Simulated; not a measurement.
# Moving the knobs of a GW run on Rb2CdSe2O6 (R-3m)

A base run on Rb2CdSe2O6 (R-3m), then changed inputs.

Calculated with an electronic-structure code; G0W0 on PBE, plane waves, PAW; PAW set soft_1.

## Step 1: Set-up

It takes space group R-3m (No. 166, trigonal). The conventional cell has a = 5.750 Å, b = 5.750 Å, c = 19.669 Å, α = 90.00°, β = 90.00°, γ = 120.00°. Rb has 9 O at 2.94 to 3.09 Å nearest. Cd has 6 O at 2.34 Å nearest. Nearest to Se lie 3 O at 1.72 Å. Nearest to O lie 1 Se at 1.72 Å and 1 Cd at 2.34 Å and 3 Rb at 2.94 to 3.09 Å. Farther neighbours and most contacts between anions are not listed.

Coordinates:

```cif
data_structure
_symmetry_space_group_name_H-M 'R-3m:H'
_symmetry_Int_Tables_number 166
_cell_length_a 5.7503
_cell_length_b 5.7503
_cell_length_c 19.6685
_cell_angle_alpha 90.000
_cell_angle_beta 90.000
_cell_angle_gamma 120.000
_cell_volume 563.23
loop_
_atom_site_label
_atom_site_type_symbol
_atom_site_symmetry_multiplicity
_atom_site_Wyckoff_symbol
_atom_site_fract_x
_atom_site_fract_y
_atom_site_fract_z
_atom_site_occupancy
Rb1 Rb 6 c 0.00000 0.00000 0.80227 1
Cd1 Cd 3 a 0.00000 0.00000 0.00000 1
Se1 Se 6 c 0.66667 0.33333 0.95919 1
O1 O 18 h 0.82276 0.17724 0.92204 1
```

Geometry: measured cell, ions relaxed with PBE. The runs that relaxed it are not among those shown.

## Step 2: The base run: 2×2×2 mesh, 426 empty bands, screening to 100 eV, PAW set soft_1 files

Now the one-shot GW correction: screening in the RPA, then the self-energy of the levels asked for. This step takes PAW set soft_1 files.

The input, input.yaml:

```yaml
crystal:
  lattice:
    - [2.87515, 1.6599686265, 6.5561666667]
    - [-2.87515, 1.6599686265, 6.5561666667]
    - [0.0, -3.3199372529, 6.5561666667]
  atoms:
    - { symbol: Rb, position: [0.8022665693, 0.8022665693, 0.8022665693] }
    - { symbol: Rb, position: [0.1977334307, 0.1977334307, 0.1977334307] }
    - { symbol: Cd, position: [0.0, 0.0, 0.0] }
    - { symbol: Se, position: [0.6258540386, 0.6258540386, 0.6258540386] }
    - { symbol: Se, position: [0.3741459614, 0.3741459614, 0.3741459614] }
    - { symbol: O, position: [0.7448088786, 0.27651698, 0.7448088786] }
    - { symbol: O, position: [0.7448088786, 0.7448088786, 0.27651698] }
    - { symbol: O, position: [0.27651698, 0.7448088786, 0.7448088786] }
    - { symbol: O, position: [0.2551911214, 0.72348302, 0.2551911214] }
    - { symbol: O, position: [0.72348302, 0.2551911214, 0.2551911214] }
    - { symbol: O, position: [0.2551911214, 0.2551911214, 0.72348302] }
kpoints:
  mp_grid: { grid: [2, 2, 2] }
hamiltonian:
  xc: pbe
  pseudopotentials: { kind: paw, paw: { folder: soft_1 } }
scf:
  occupations: { method: fixed }
gw:
  n_empty_bands: 426
  ecut_chi: 100
  qp_bands: [v3, c3]
  qp_kpoints: band_edges
  screening: { model: contour_deformation }
```

Command:

```sh
$ dft run input.yaml --threads 2 --pin off --max-ram 92160MiB --backend cuda --events-out ev --progress --plain --runs-dir out --devices 1 --max-vram 13GiB
```

Numbers of over 12 decimals in the logs are rounded to 6 here.

The log of the run:

```text
GPUs: using 1 of 1 available (devices: 1).
Engine: dft, x86_64-unknown-linux-gnu
Pseudopotentials: kind: paw
Pseudopotential: Rb, paw, valence charge 9, recommended cutoff 420 eV (normal), soft_1/Rb.paw
Pseudopotential: Cd, paw, valence charge 20, recommended cutoff 420 eV (normal), soft_1/Cd.paw
Pseudopotential: Se, paw, valence charge 16, recommended cutoff 420 eV (normal), soft_1/Se.paw
Pseudopotential: O, paw, valence charge 6, recommended cutoff 420 eV (normal), soft_1/O.paw
Functional definition: PBE
  parameter kappa = 0.804
  parameter beta = 0.066725
  exchange = pbe_x(kappa = kappa, mu = beta*pi^2/3)
  correlation = pbe_c(beta = beta)
device memory: the entry about to start is reckoned to put 3.0 GiB on a device that reports 50.4 GiB free (of which the cap on the GPU budget leaves the run 13.0 GiB)
GPU FFT provider: cuFFT
GPU libraries: cuBLAS 13.8.2, cuFFT 12.4.0, cuSOLVER 12.3.4
Crystal: 11 atoms, lattice volume = 187.742 Å³
Basis set: ecut = 420 eV, 3717 PW (Γ)
Bands: 64, of which v1, the nominal top of the filled ones, is band 53 counted from 1 (52 counted from 0)
Symmetry: 12 space group operations
Space group: R-3m (ITA 166), of the structure as read, at distance tolerance 5.7e-5 Å
k-points: 4 of 8
Non-local potential: Rb, projectors of the file, l = 0: 3, l = 1: 2, l = 2: 2
Non-local potential: Cd, projectors of the file, l = 0: 3, l = 1: 2, l = 2: 2, l = 3: 1
Non-local potential: Se, projectors of the file, l = 0: 2, l = 1: 2, l = 2: 3, l = 3: 1
Non-local potential: O, projectors of the file, l = 0: 2, l = 1: 2, l = 2: 1
PAW form: soft (Blöchl's): semilocal exchange-correlation on the pseudo side does not see the compensation charge
PAW one-centre angular grid: Rb, 110 points (default); XC on 64 Gauss nodes
PAW one-centre angular grid: Cd, 590 points (default); XC on 64 Gauss nodes
PAW one-centre angular grid: Se, 590 points (default); XC on 64 Gauss nodes
PAW one-centre angular grid: O, 110 points (default); XC on 64 Gauss nodes
Initial density: superposition of atomic densities (chi_scale 0.1, normalization cell, long waves kept (reshape's long-wave potential 0.06 eV rms))
Initial wavefunctions: pseudopotential atomic-orbital guess
GPU buffer pool allocated for 125000 grid points (all kernels)
GPU transforms: local potential and band sums: pruned to the plane-wave sphere, on 50×50×50
Functional: x = pbe(κ = 0.804, μ = 0.219515), c = pbe(β = 0.066725)
SCF iter   1: F=—  HF=-29140.343493 eV  |F-HF|=—  |Δ(HF+E_count)|=         —  Δρ=8.32e-2  dr2=2.59e1  ethr=3.10e-3  ⟨swp⟩=4.8  Hψ=822  notcnv=0  defer=27
preconditioner: auto → Resta (q_TF=auto, 2.480 Å⁻¹)  ε∞=3.8  [insulator: Δε(μ)=2.700 eV  Ē_g=13.922 eV  n_scr=46 (ndim 8)  ℏωp=23.3 eV  f_vac=0.022  ε∞_Penn≈3.8]
[...]
device memory: the entry about to start is reckoned to put 1.3 GiB on a device that reports 50.0 GiB free (of which the cap on the GPU budget leaves the run 13.0 GiB)
NSCF: frozen V_eff on 1 k-points
SCF converged after 11 iterations
Free energy (F): -29131.052131 eV
Harris-Foulkes:  -29131.052131 eV  (|F-HF|=7.96e-9)
Internal energy: -29131.052131 eV  (E = F + TS)
E sigma→0 (E₀):  -29131.052131 eV
Fermi energy:    5.601621 eV
--- Per-component energies (eV) ---
  E_band       = -1532.025873
  E_kinetic    = 2035.533255
  E_local      = -14104.034877  (includes V_loc(G=0)·N_el)
  E_nonlocal   = 107.945445
  E_hartree    = 6443.819468
  E_xc         = -1005.412532
  E_vxc        = -1184.678091  (∫ρ·V_xc dr)
  E_paw        = -14580.925934  (= ΣΔE_a)
  E_vpaw       = -1274.433556  (= ΣTr[D̂ρ^β])
  E_aug_tail   = 0.004282  (compensation charges beyond the density's cutoff)
  E_ewald      = -8027.981240
  E_smearing   = -0.000000  (= −TS)
  E_closure    = -0.000000  (closes the sum)
  Σ components = -29131.052131   (vs F -29131.052131, Δ=0.00e0)
--- Band table (eV) ---
  k-point 0: bands = [... 49 lower, 5.3284, 5.4249, 5.4249, 5.4818, 9.4926, 10.3183, 10.3183, 10.9785, ... 7 higher]
  k-point 1: bands = [... 49 lower, 5.1302, 5.2936, 5.4511, 5.6016, 10.1867, 10.3376, 11.1019, 11.8973, ... 7 higher]
  k-point 2: bands = [... 49 lower, 5.1244, 5.4266, 5.4977, 5.5689, 10.1290, 10.4937, 11.0900, 11.8484, ... 7 higher]
  k-point 3: bands = [... 49 lower, 5.3356, 5.3607, 5.4484, 5.4582, 9.7724, 10.3448, 10.3999, 10.3999, ... 7 higher]
--- G₀W₀: contour deformation, 6 samples at zero and on the imaginary axis and 1 off it, 8 q-points, 426 empty bands' worth ---
  eigenvalues of the whole cell's RPA ε∞ on this k-mesh (on a slab, of 1 + 4πα/V) = 2.6791, 3.5367, 3.5367; static W/v taken at q = 0 is 0.301223
  bands read: the sum over 479 bands ends inside a degenerate multiplet in 1 slot, whose members it reads at an even weight; the widest, k=0: bands 479 to 480 (counted from 1) at 1/2 each
  gw.qp_kpoints: band_edges: 4 of 4 stored k-points solved, in 1 pass; an edge of the gap read off the rows below is read off those points alone
    ik  band        ε_KS         Σx   Σc(E_QP)       V_xc       Z   E_QP_lin       E_QP  E_QP is
     0    51      5.4249   -27.8315     4.5307   -22.4881  0.7576     4.6022     4.6122  root
     0    52      5.4249   -27.8315     4.5307   -22.4881  0.7576     4.6022     4.6122  root
     0    53      5.4818   -26.4157     4.9524   -20.6302  0.7440     4.6370     4.6487  root
     0    54      9.4926    -9.8562    -4.0704   -14.9272  0.8280    10.5026    10.4932  root
     0    55     10.3183   -10.9162    -3.2834   -15.3999  0.8061    11.5334    11.5186  root
     0    56     10.3183   -10.9162    -3.2834   -15.3999  0.8061    11.5334    11.5186  root
     1    51      5.2936   -23.0815     3.4627   -18.6583  0.7687     4.3197     4.3332  root
     1    52      5.4511   -27.6867     4.5906   -22.2943  0.7559     4.6396     4.6494  root
[...]
3    53      5.4582   -23.7000     3.4124   -19.3866  0.7696     4.5458     4.5571  root
     3    54      9.7724   -10.7455    -4.1717   -16.0836  0.8213    10.9524    10.9388  root
     3    55     10.3448   -10.2359    -3.8134   -15.2108  0.8222    11.5198    11.5062  root
     3    56     10.3999   -10.9143    -3.3661   -15.5027  0.8048    11.6380    11.6222  root
```

Run time: 6.4 s. Hardware: 1 × NVIDIA H100 80GB HBM3 (shared by 6 runs) with 2 threads of AMD EPYC 7R13 (Zen 3), shared host; peak memory 1.4 GiB.

Numbers from this step:

- bands summed: 479
- RPA ε∞ on this mesh (eigenvalues): 2.679, 3.537, 3.537
- plane waves in the screening matrix: 419
- q-points in the mesh: 8
- G0W0 gap on the mesh: 5.763 eV
- k of the valence top: 0, 0, -0.5
- k of the conduction bottom: 0, 0, 0
- starting gap on the mesh: 3.891 eV
- Z at the valence top: 0.7649
- Z at the conduction bottom: 0.8280
- least direct G0W0 gap on the computed points: 5.845 eV

The gap on the mesh goes from 3.89 eV to 5.76 eV, a correction of +1.87 eV. Between the two edge states, bare exchange in place of the xc potential would open the gap by 9.63 eV, and correlation takes back 7.75 eV.

## Step 3: Variant: potentials

Other atomic data (norm-conserving) test the pseudisation: the cutoff goes from 420 to 1240 eV, with the same valence electrons.

This step: G0W0 on PBE, plane waves, norm-conserving pseudopotentials.

Changes to input.yaml since step 2:

```diff
@@ -21,3 +21,3 @@
   xc: pbe
-  pseudopotentials: { kind: paw, paw: { folder: soft_1 } }
+  pseudopotentials: { kind: nc }
 scf:
```

The log of the run:

```text
GPUs: using 1 of 1 available (devices: 1).
[...]
GPU FFT provider: cuFFT
GPU libraries: cuBLAS 13.8.2, cuFFT 12.4.0, cuSOLVER 12.3.4
Crystal: 11 atoms, lattice volume = 187.742 Å³
Basis set: ecut = 1240 eV, 18619 PW (Γ)
Bands: 64, of which v1, the nominal top of the filled ones, is band 53 counted from 1 (52 counted from 0)
[... 1 set-up line left out ...]
[...]
k-points: 4 of 8
[...]
GPU buffer pool allocated for 729000 grid points (all kernels)
[...]
SCF iter   1: F=—  HF=-15628.798790 eV  |F-HF|=—  |Δ(HF+E_count)|=         —  Δρ=9.04e-2  dr2=2.69e1  ethr=3.10e-3  ⟨swp⟩=7.2  Hψ=1131  notcnv=0  defer=29
[...]
SCF iter  10: F=-15618.844833 eV  HF=-15618.844833 eV  |F-HF|=4.42e-9  |Δ(HF+E_count)|=   3.69e-7  Δρ=3.70e-6  dr2=2.40e-8  ethr=9.43e-11  ⟨swp⟩=18.8  Hψ=1435  notcnv=0
SCF 1 converged in 10 iterations: F = -15618.844833 eV  dr2 = 2.40e-8
[...]
0    51      5.7159   -27.8224     4.5244   -22.4731  0.7573     4.8808     4.8911  root
     0    52      5.7159   -27.8224     4.5244   -22.4731  0.7573     4.8808     4.8911  root
     0    53      5.7807   -26.4175     4.9476   -20.6264  0.7438     4.9252     4.9372  root
     0    54      9.7911    -9.8667    -4.0761   -14.9485  0.8279    10.8062    10.7967  root
     0    55     10.5860   -10.9390    -3.2825   -15.4360  0.8058    11.8157    11.8005  root
     0    56     10.5860   -10.9390    -3.2825   -15.4360  0.8058    11.8157    11.8005  root
     1    51      5.5709   -23.0939     3.4702   -18.6635  0.7683     4.5971     4.6107  root
     1    52      5.7430   -27.6774     4.5854   -22.2784  0.7555     4.9192     4.9293  root
[...]
3    53      5.7470   -26.3461     4.9498   -20.5448  0.7437     4.8833     4.8956  root
     3    54     10.0634   -10.7460    -4.1756   -16.0920  0.8213    11.2476    11.2339  root
     3    55     10.6223   -10.2865    -3.8075   -15.2624  0.8220    11.8044    11.7907  root
     3    56     10.6653   -10.9340    -3.3647   -15.5360  0.8045    11.9189    11.9026  root
[key lines of the parts left out:]
SCF converged after 10 iterations
Free energy (F): -15618.844833 eV
Fermi energy:    5.879425 eV
```

Wall time 24 s (1 × NVIDIA H100 80GB HBM3 (shared by 6 runs) with 2 threads); peak memory 2.2 GiB; 17 s of CPU time.

The G0W0 gap on the mesh is 5.792 eV.

Against the base:

```
setting            base          variant
  files  PAW set soft_1  norm-conserving
```

```
                                    quantity  variant   base
                    starting gap on the mesh    3.912  3.891
                        G0W0 gap on the mesh    5.792  5.763
least direct G0W0 gap on the computed points    5.860  5.845
                        Z at the valence top    0.764  0.765
                  Z at the conduction bottom    0.828  0.828
```

## Step 4: Variant: potentials

This step: G0W0 on PBE, plane waves, PAW.

Changes to input.yaml since step 3:

```diff
@@ -21,3 +21,3 @@
   xc: pbe
-  pseudopotentials: { kind: nc }
+  pseudopotentials: { kind: paw, source: dft }
 scf:
```

The log of the run:

```text
GPUs: using 1 of 1 available (devices: 1).
[...]
GPU FFT provider: cuFFT
GPU libraries: cuBLAS 13.8.2, cuFFT 12.4.0, cuSOLVER 12.3.4
Crystal: 11 atoms, lattice volume = 187.742 Å³
Basis set: ecut = 930 eV, 12117 PW (Γ)
Bands: 64, of which v1, the nominal top of the filled ones, is band 53 counted from 1 (52 counted from 0)
[... 1 set-up line left out ...]
[...]
k-points: 4 of 8
[...]
GPU buffer pool allocated for 729000 grid points (all kernels)
[...]
SCF iter   1: F=—  HF=-29155.294958 eV  |F-HF|=—  |Δ(HF+E_count)|=         —  Δρ=8.74e-2  dr2=2.60e1  ethr=3.10e-3  ⟨swp⟩=7.8  Hψ=982  notcnv=0  defer=31
[...]
SCF iter  10: F=-29145.878535 eV  HF=-29145.878535 eV  |F-HF|=5.26e-9  |Δ(HF+E_count)|=   1.38e-6  Δρ=5.64e-6  dr2=6.16e-8  ethr=9.43e-11  ⟨swp⟩=16.5  Hψ=1802  notcnv=0
SCF 1 converged in 10 iterations: F = -29145.878535 eV  dr2 = 6.16e-8
[...]
0    51      5.7110   -27.8180     4.5146   -22.4729  0.7576     4.8701     4.8805  root
     0    52      5.7110   -27.8180     4.5146   -22.4729  0.7576     4.8701     4.8805  root
     0    53      5.7698   -26.4122     4.9441   -20.6239  0.7441     4.9137     4.9256  root
     0    54      9.7826    -9.8396    -4.0818   -14.9075  0.8281    10.7777    10.7687  root
     0    55     10.6000   -10.9219    -3.2908   -15.4075  0.8062    11.8095    11.7948  root
     0    56     10.6000   -10.9219    -3.2908   -15.4075  0.8062    11.8095    11.7948  root
     1    51      5.5767   -23.0858     3.4579   -18.6597  0.7687     4.5947     4.6085  root
     1    52      5.7373   -27.6737     4.5759   -22.2792  0.7558     4.9085     4.9187  root
[...]
3    53      5.7415   -23.7025     3.4059   -19.3866  0.7696     4.8199     4.8315  root
     3    54     10.0644   -10.7315    -4.1851   -16.0667  0.8213    11.2278    11.2146  root
     3    55     10.6375   -10.2234    -3.8185   -15.1935  0.8223    11.8025    11.7892  root
     3    56     10.6815   -10.9204    -3.3736   -15.5105  0.8048    11.9136    11.8980  root
[key lines of the parts left out:]
SCF converged after 10 iterations
Free energy (F): -29145.878535 eV
Fermi energy:    5.885376 eV
```

It took 16 s on 1 × NVIDIA H100 80GB HBM3 (shared by 6 runs) with 2 threads; peak memory 2.1 GiB.

The G0W0 gap on the mesh is 5.765 eV.

Against the base:

```
setting            base   variant
  files  PAW set soft_1  hard PAW
```

```
                                    quantity  variant   base
                    starting gap on the mesh    3.897  3.891
                        G0W0 gap on the mesh    5.765  5.763
least direct G0W0 gap on the computed points    5.843  5.845
                        Z at the valence top    0.765  0.765
                  Z at the conduction bottom    0.828  0.828
```

## Step 5: Variant: frequency model

A plasmon pole stands in for the full frequency dependence of the screening; this run shows what that costs in accuracy.

This step: G0W0 on PBE, plane waves, PAW; PAW set soft_1.

Changes to input.yaml since step 4:

```diff
@@ -21,3 +21,3 @@
   xc: pbe
-  pseudopotentials: { kind: paw, source: dft }
+  pseudopotentials: { kind: paw, paw: { folder: soft_1 } }
 scf:
@@ -29,2 +29,2 @@
   qp_kpoints: band_edges
-  screening: { model: contour_deformation }
+  screening: { model: godby_needs }
```

The log of the run:

```text
GPUs: using 1 of 1 available (devices: 1).
[...]
GPU FFT provider: cuFFT
GPU libraries: cuBLAS 13.8.2, cuFFT 12.4.0, cuSOLVER 12.3.4
Crystal: 11 atoms, lattice volume = 187.742 Å³
Basis set: ecut = 420 eV, 3717 PW (Γ)
Bands: 64, of which v1, the nominal top of the filled ones, is band 53 counted from 1 (52 counted from 0)
[... 1 set-up line left out ...]
[...]
k-points: 4 of 8
[...]
GPU buffer pool allocated for 125000 grid points (all kernels)
[...]
SCF iter   1: F=—  HF=-29140.343493 eV  |F-HF|=—  |Δ(HF+E_count)|=         —  Δρ=8.32e-2  dr2=2.59e1  ethr=3.10e-3  ⟨swp⟩=4.8  Hψ=822  notcnv=0  defer=27
[...]
SCF iter  11: F=-29131.052131 eV  HF=-29131.052131 eV  |F-HF|=7.96e-9  |Δ(HF+E_count)|=   2.10e-7  Δρ=1.97e-6  dr2=7.74e-9  ethr=9.43e-11  ⟨swp⟩=11.5  Hψ=1098  notcnv=0
SCF 1 converged in 11 iterations: F = -29131.052131 eV  dr2 = 7.74e-9
[...]
0    51      5.4249   -27.8315     4.5474   -22.4881  0.7862     4.6248     4.6290  root
     0    52      5.4249   -27.8315     4.5474   -22.4881  0.7862     4.6248     4.6290  root
     0    53      5.4818   -26.4157     4.9639   -20.6302  0.7759     4.6554     4.6602  root
     0    54      9.4926    -9.8562    -4.0327   -14.9272  0.8431    10.5357    10.5309  root
     0    55     10.3183   -10.9162    -3.2233   -15.3999  0.8274    11.5847    11.5787  root
     0    56     10.3183   -10.9162    -3.2233   -15.3999  0.8274    11.5847    11.5787  root
     1    51      5.2936   -23.0815     3.4414   -18.6583  0.7982     4.3065     4.3119  root
     1    52      5.4511   -27.6867     4.6085   -22.2943  0.7846     4.6632     4.6673  root
[...]
3    53      5.4582   -23.7000     3.4036   -19.3866  0.7976     4.5439     4.5483  root
     3    54      9.7724   -10.7455    -4.1204   -16.0836  0.8375    10.9968    10.9900  root
     3    55     10.3448   -10.2359    -3.7834   -15.2108  0.8401    11.5422    11.5363  root
     3    56     10.3999   -10.9143    -3.3040   -15.5027  0.8266    11.6908    11.6844  root
[key lines of the parts left out:]
SCF converged after 11 iterations
Free energy (F): -29131.052131 eV
Fermi energy:    5.601621 eV
```

Wall time 17 s (1 × NVIDIA H100 80GB HBM3 (shared by 6 runs) with 2 threads); peak memory 1.4 GiB.

The G0W0 gap on the mesh is 5.803 eV.

Against the base:

```
        setting                 base       variant
frequency model  contour deformation  plasmon pole
```

```
                                    quantity  variant   base
                    starting gap on the mesh    3.891  3.891
                        G0W0 gap on the mesh    5.803  5.763
least direct G0W0 gap on the computed points    5.871  5.845
                        Z at the valence top    0.785  0.765
                  Z at the conduction bottom    0.843  0.828
```

## Step 6: What came out

- base: 5.76 eV, 6.4 s
- potentials: 5.79 eV, 24 s
- potentials: 5.77 eV, 16 s
- frequency model: 5.80 eV, 17 s

What this shows: Potentials: the gap moves by +0.03 eV and the time by a factor of 3.8 (the plane-wave cutoff goes from 420 to 1240 eV). Potentials: the gap moves by +0.002 eV and the time by a factor of 2.5 (the plane-wave cutoff goes from 420 to 930 eV). Frequency model: the gap moves by +0.04 eV and the time by a factor of 2.7. All runs here use a coarse mesh and modest cutoffs; they test settings and are not final values. The 2×2×2 mesh is coarse for this cell (its supercell is 15 Å along the shortest edge). The RPA ε∞ on it, from the PBE start, is 2.68 and 3.54; such meshes misread the long-range screening, most where the gap is narrow. A d shell, filled or nearly so, lies near the gap. One-shot GW converges very slowly in bands there, not always from below, and on a semilocal start the gap tends to come out low; starts rich in exact exchange can overshoot instead. The many-body steps are scalar-relativistic: spin-orbit coupling is not in them.

[Paths, hosts, dates, memory and timing lines, banners, echoed tables and standing remarks are left out of the program output.]

[Logs are printed without paths, hosts, clocks, repeated set-up lines and the standing remarks that a program may print on its own settings, such as how far it seeks lower states.]

[Runs of the session that timed out or met a known fault of the program may be left out.]

[Cells called generated may have been cut or substituted from an entry of the Crystallography Open Database or the Materials Project.]

[Hosts, paths, dates, database ids (printed as entryN), source tags and the programs' standing remarks are cut or masked in the printed files.]
